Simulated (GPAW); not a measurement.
# BeSe: second-harmonic generation and kin

Wanted: χ(2) of BeSe below and across the gap. The cell comes from an older database entry, whose edges can differ from later determinations, mostly by under a per cent.

Method: DFT, LDA, plane-wave PAW (GPAW data sets), scalar-relativistic, independent-particle second-harmonic generation, in GPAW 26.7.0.

The database entry behind the starting cell differs from later determinations by our own check (about 1.3 % short), so it need not match the best structure at ambient conditions.

## Step 1: The structure

Symmetry: F-43m, No. 216, cubic system. Conventional cell: a = 5.070 Å, b = 5.070 Å, c = 5.070 Å, α = 90.00°, β = 90.00°, γ = 90.00°. Nearest to Se lie 4 Be at 2.20 Å. Nearest to Be lie 4 Se at 2.20 Å. Farther neighbours and most contacts between anions are not listed.

## Step 2: Ground state

The self-consistent density comes first; it also tells whether there is a gap, which decides the occupations and the need for a Drude term.

This step: DFT, LDA, plane-wave PAW (GPAW data sets), scalar-relativistic, ground state (GPAW 26.7.0).

The input, gs.py:

```python
from ase import Atoms
from ase.dft.bandgap import bandgap
from gpaw import GPAW, PW, FermiDirac

atoms = Atoms(['Se', 'Be'],
              cell=[[0.000000000000, 2.535000000000, 2.535000000000],
                    [2.535000000000, 0.000000000000, 2.535000000000],
                    [2.535000000000, 2.535000000000, 0.000000000000]],
              scaled_positions=[[0.750000000000, 0.750000000000, 0.750000000000],
                                [0.000000000000, 0.000000000000, 0.000000000000]],
              pbc=[True, True, True])
atoms.calc = GPAW(mode=PW(400), xc='LDA', kpts={'size': (8, 8, 8), 'gamma': True},
                  occupations=FermiDirac(0.05), maxiter=150, txt='gs.txt')
print('energy (eV)', atoms.get_potential_energy())
print('Fermi level (eV)', atoms.calc.get_fermi_level())
print('valence electrons', atoms.calc.get_number_of_electrons())
print('gap (eV)', bandgap(atoms.calc, output=None)[0])
print('direct gap (eV)', bandgap(atoms.calc, direct=True, output=None)[0])
atoms.calc.write('gs.gpw')
```

Started as:

```bash
> OMP_NUM_THREADS=1 python gs.py
```

Numbers of over 12 decimals in the logs are rounded to 6 here.

The program printed:

```text
__  _  _
 | _ |_)|_||  |
 |__||  | ||/\| - 26.7.0

Versions:
  Python: 3.12.14
  ASE:    3.29.0
  Numpy:  2.5.5
  Scipy:  1.18.1
  Libxc:  7.0.0

Input parameters:
  mode=PW(ecut=400.0),
  kpts=MonkhorstPack(size=(8, 8, 8), gamma=True),
  maxiter=150,
  occupations=Occupations(name='fermi-dirac', width=0.05, fixmagmom=False),
  xc=XC(name='LDA')

Diagonalizing LCAO Hamiltonian
Converting LCAO to pw mode

[...]
|          6 |        10.099 |     0.000 |
|          7 |        10.099 |     0.000 |

Gap: 2.384 eV
Transition (v -> c):
  (s=0, k=0, n=3, [0.00, 0.00, 0.00]) -> (s=0, k=24, n=4, [0.50, 0.50, 0.00])
Direct/indirect transitions are different
Direct gap: 4.496 eV
Transition at: (s=0, k=0, n=3, [0.00, 0.00, 0.00])

--- standard output ---
energy (eV) -9.980749
Fermi level (eV) 6.466074
valence electrons 8.0
gap (eV) 2.384261
direct gap (eV) 4.496197
[key lines of the parts left out:]
Converged in 9 steps
Free energy:      -9.980749
dipole moment: (-1.251572, -1.251572, -1.251572)  # |e|*Ang
```

Elapsed: 5.1 s, on 1 thread of Arm Neoverse V1, shared host; peak memory 0.12 GiB.

Numbers from this step:

```
energy                 : -9.981 eV
Fermi energy           : 6.466 eV
gap on the k-mesh      : 2.384 eV
direct gap on the mesh : 4.496 eV
electrons              : 8
```

There is a gap, 2.38 eV on this mesh (points off the mesh can give less).

## Step 3: Momentum matrix elements

Second-order sums need momentum matrix elements between all pairs of bands on a mesh that isn't folded by the point group.

This step: DFT, LDA, plane-wave PAW (GPAW data sets), scalar-relativistic, bands at fixed density, momentum matrix elements (GPAW 26.7.0).

The input, nlo.py:

```python
from ase.dft.bandgap import bandgap
from gpaw import GPAW, FermiDirac
from gpaw.nlopt.matrixel import make_nlodata

calc = GPAW('gs.gpw').fixed_density(kpts={'size': (10, 10, 10), 'gamma': False}, nbands=20, convergence={'bands': 14},
                                    occupations=FermiDirac(0.001), symmetry={'point_group': False, 'time_reversal': True}, txt='nlo.txt')
print('gap (eV)', bandgap(calc, output=None)[0])
print('direct gap (eV)', bandgap(calc, direct=True, output=None)[0])
print('top band over the Fermi level (eV)', min(calc.get_eigenvalues(kpt=k)[13] for k in range(len(calc.get_ibz_k_points()))) - calc.get_fermi_level())
calc.write('nlo.gpw', mode='all')
make_nlodata('nlo.gpw', ni=0, nf=14).write('mml.npz')
```

Started as:

```bash
> OMP_NUM_THREADS=1 python nlo.py
```

The program printed:

```text
Diagonalizing LCAO Hamiltonian
Converting LCAO to pw mode
convergence criteria:
- Maximum integral of absolute [eigenst]ate change: 4e-08 eV^2 / valence electron
maximum number of iterations: 150

SCF iterations
|iter     |      energy | eigst |  dens |
|iter:   1||             | +2.50 |       |
|iter:   2||             | +0.99 |       |
|iter:   3||             | -1.38 |       |
|iter:   4||             | -3.17 |       |
|iter:   5||             | -5.22 |       |
|iter:   6||             | -6.75 |       |
|iter:   7||             | -7.72c|       |
SCF steps: 7
  __  _  _
[...]
Versions:
  Python: 3.12.14
  ASE:    3.29.0
  Numpy:  2.5.5
  Scipy:  1.18.1
  Libxc:  7.0.0

Input parameters:
  mode=PW(ecut=400.0),
  convergence={'bands': 14},
  gpts=array([18, 18, 18]),
  kpts=MonkhorstPack(size=(10, 10, 10), gamma=False),
  maxiter=150,
  nbands=20,
  occupations=Occupations(name='fermi-dirac', width=0.001, fixmagmom=False),
  parallel={},
  symmetry=Symmetry(point_group=False),
  xc=XC(name='LDA')

--- standard output ---
gap (eV) 2.550660
direct gap (eV) 4.599078
top band over the Fermi level (eV) 13.748132
At least 0.01 GB of memory is required on master.
Calculating momentum matrix elements for spin channel 0.
3.094316s |----------------------------------------| Time: 1.448s
```

The job ended after 1.7 min (1 thread; peak memory 0.31 GiB).

Read-outs, printed or worked out from the files:

```
direct gap on the mesh : 4.599 eV
```

## Step 4: Second-harmonic generation

The second-order response, which needs sums over three bands.

This step: DFT, LDA, plane-wave PAW (GPAW data sets), scalar-relativistic, independent-particle second-harmonic generation (GPAW 26.7.0).

The input, shg.py:

```python
import numpy as np
from gpaw.mpi import world
from gpaw.nlopt.basic import NLOData
from gpaw.nlopt.shg import get_shg

nlodata = NLOData.load('mml.npz', comm=world)
w = np.linspace(0.05, 6, 121)
for pol in ['xyz']:
    x = get_shg(nlodata, freqs=w, eta=0.1, pol=pol, eshift=0, gauge='lg', out_name=f'shg_{pol}.npy')
    np.savetxt(f'shg_{pol}.txt', np.c_[w, x[1].real * 1e12, x[1].imag * 1e12], fmt='%.5g', header='eV, Re and Im chi(2) in pm/V')
```

Started as:

```bash
> OMP_NUM_THREADS=1 python shg.py
```

The program printed:

```text

--- standard output ---
Calculating SHG spectrum (in 1 cores).
Calculation in the lg gauge for element xyz.
At least 26.92 MB of memory is required.
15.496731s |----------------------------------------| Time: 7.637s
```

Elapsed: 8.5 s, on 1 thread; peak memory 0.1 GiB.

Numbers from this step:

```
largest chi(2) component at low energy : 2.447 pm/V
largest chi(2) at a resonance          : 134.8 pm/V
```

|χ(2)(−2ω;ω,ω)|, xyz against pump photon energy:

```tsv
pump photon energy (eV)	|χ(2)(−2ω;ω,ω)|, xyz (pm/V)
0.2	2.44
0.4	2.42
0.6	2.37
0.8	2.28
1.0	2.11
1.2	1.82
1.4	1.30
1.6	0.841
1.8	2.83
2.0	9.05
2.2	30.0
2.4	84.9
2.6	118
2.8	104
3.0	81.1
3.2	77.5
3.4	121
3.6	131
3.8	108
4.0	75.6
4.2	60.7
4.4	40.7
4.6	47.2
4.8	47.6
5.0	70.2
5.2	77.8
5.4	51.1
5.6	57.9
5.8	25.9
6.0	27.7
```

## Step 5: Shift current

The shift current is the intrinsic part of the bulk photovoltaic effect.

This step: DFT, LDA, plane-wave PAW (GPAW data sets), scalar-relativistic, independent-particle shift current (GPAW 26.7.0).

The input, shift.py:

```python
import numpy as np
from gpaw.mpi import world
from gpaw.nlopt.basic import NLOData
from gpaw.nlopt.shift import get_shift

nlodata = NLOData.load('mml.npz', comm=world)
w = np.linspace(0.0, 8, 121)
for pol in ['xyz']:
    x = get_shift(nlodata, freqs=w, eta=0.2, pol=pol, eshift=0, Etol=0.01, out_name=f'shift_{pol}.npy')
    np.savetxt(f'shift_{pol}.txt', np.c_[w, x[1].real * 1e6], fmt='%.5g', header='eV, sigma in uA/V^2')
```

Started as:

```bash
> OMP_NUM_THREADS=1 python shift.py
```

The program printed:

```text

--- standard output ---
Calculating shift current (in 1 cores).
Calculation for element xyz.
At least 26.92 MB of memory is required.
1.122713s |----------------------------------------| Time: 0.484s
```

Elapsed: 1.4 s, on 1 thread; peak memory 0.1 GiB.

This step gave:

```
largest shift conductivity in size : 37.42 uA/V²
```

Shift-current conductivity, xyz against photon energy:

photon energy (eV), shift-current conductivity, xyz (uA/V²) and a bar from the least value:
```
      0.0        0.0 ##################
      0.5       -0.1 ##################
      1.0       -0.1 ##################
      1.5       -0.2 ##################
      2.0       -0.3 ##################
      2.5       -0.4 ##################
      3.0       -0.7 ##################
      3.5       -1.1 ##################
      4.0       -2.3 #################
      4.5       -9.0 #############
      5.0      -24.9 ####
      5.5      -27.8 ##
      6.0      -24.8 ####
      6.5      -31.1 
      7.0      -16.9 ########
      7.5       19.8 ##############################
      8.0        1.2 ###################
```

## Step 6: Velocity gauge

The velocity gauge is another way to write the same sum; with enough bands both gauges agree.

This step: DFT, LDA, plane-wave PAW (GPAW data sets), scalar-relativistic, independent-particle second-harmonic generation (GPAW 26.7.0).

The input, shg.py:

```python
import numpy as np
from gpaw.mpi import world
from gpaw.nlopt.basic import NLOData
from gpaw.nlopt.shg import get_shg

nlodata = NLOData.load('mml.npz', comm=world)
w = np.linspace(0.05, 6, 121)
for pol in ['xyz']:
    x = get_shg(nlodata, freqs=w, eta=0.1, pol=pol, eshift=0, gauge='vg', out_name=f'shg_{pol}.npy')
    np.savetxt(f'shg_{pol}.txt', np.c_[w, x[1].real * 1e12, x[1].imag * 1e12], fmt='%.5g', header='eV, Re and Im chi(2) in pm/V')
```

Started as:

```bash
> OMP_NUM_THREADS=1 python shg.py
```

The program printed:

```text

--- standard output ---
Calculating SHG spectrum (in 1 cores).
Calculation in the vg gauge for element xyz.
At least 26.92 MB of memory is required.
19.080281s |----------------------------------------| Time: 9.416s
```

Wall time 10 s (1 thread); peak memory 0.1 GiB.

The |χ(2)(−2ω;ω,ω)|, xyz by pump photon energy:

pump photon energy (eV), |χ(2)(−2ω;ω,ω)|, xyz (pm/V) and a bar:
```
      0.2          2 
      0.4          2 
      0.6          2 
      0.8          2 
      1.0          2 
      1.2          2 
      1.4          1 
      1.6          1 
      1.8          3 
      2.0          9 ##
      2.2         30 #######
      2.4         85 ###################
      2.6        118 ###########################
      2.8        104 ########################
      3.0         81 ##################
      3.2         78 ##################
      3.4        121 ############################
      3.6        131 ##############################
      3.8        108 #########################
      4.0         76 #################
      4.2         61 ##############
      4.4         41 #########
      4.6         47 ###########
      4.8         48 ###########
      5.0         70 ################
      5.2         78 ##################
      5.4         51 ############
      5.6         58 #############
      5.8         26 ######
      6.0         28 ######
```

The low-energy χ(2) xyz stays at 2.45 pm/V, at about the same cost with the bands' step included (this step alone took 10 s, against 8.5 s).

## Step 7: Results

```
largest chi(2) component at low energy (second-harmonic generation, xyz) : 2.45 pm/V
largest shift conductivity in size (shift current)                       : 37.4 uA/V²
largest chi(2) component at low energy (velocity gauge, xyz)             : 2.45 pm/V
```

χ(2) at low energy, read on the largest component that both runs hold, changes by under 1 % in “velocity gauge”. The largest component at low energy is 2.45 pm/V; the highest resonance of the components run reaches 135 pm/V on the program's fine grid, a height that hangs on mesh and broadening. The velocity gauge needs far more bands than the length gauge, so a difference between the two shows the truncation of the band sum. Heights and fine structure depend on the k-mesh and the broadening typed. These are independent-particle sums without local fields or excitons, and a gap that is too small makes χ(2) too large. Second-order sums converge slowly in k, and this mesh is coarse, so single components can be off by a large factor.

[Machine, clock and banner lines and Python warnings are left out of the logs.]

[Logs are printed without paths, hosts, clocks, repeated set-up lines and the standing remarks that a program may print on its own settings, such as how far it seeks lower states.]

[Hosts, paths, dates, database ids (printed as entryN), source tags and the programs' standing remarks are cut or masked in the printed files.]
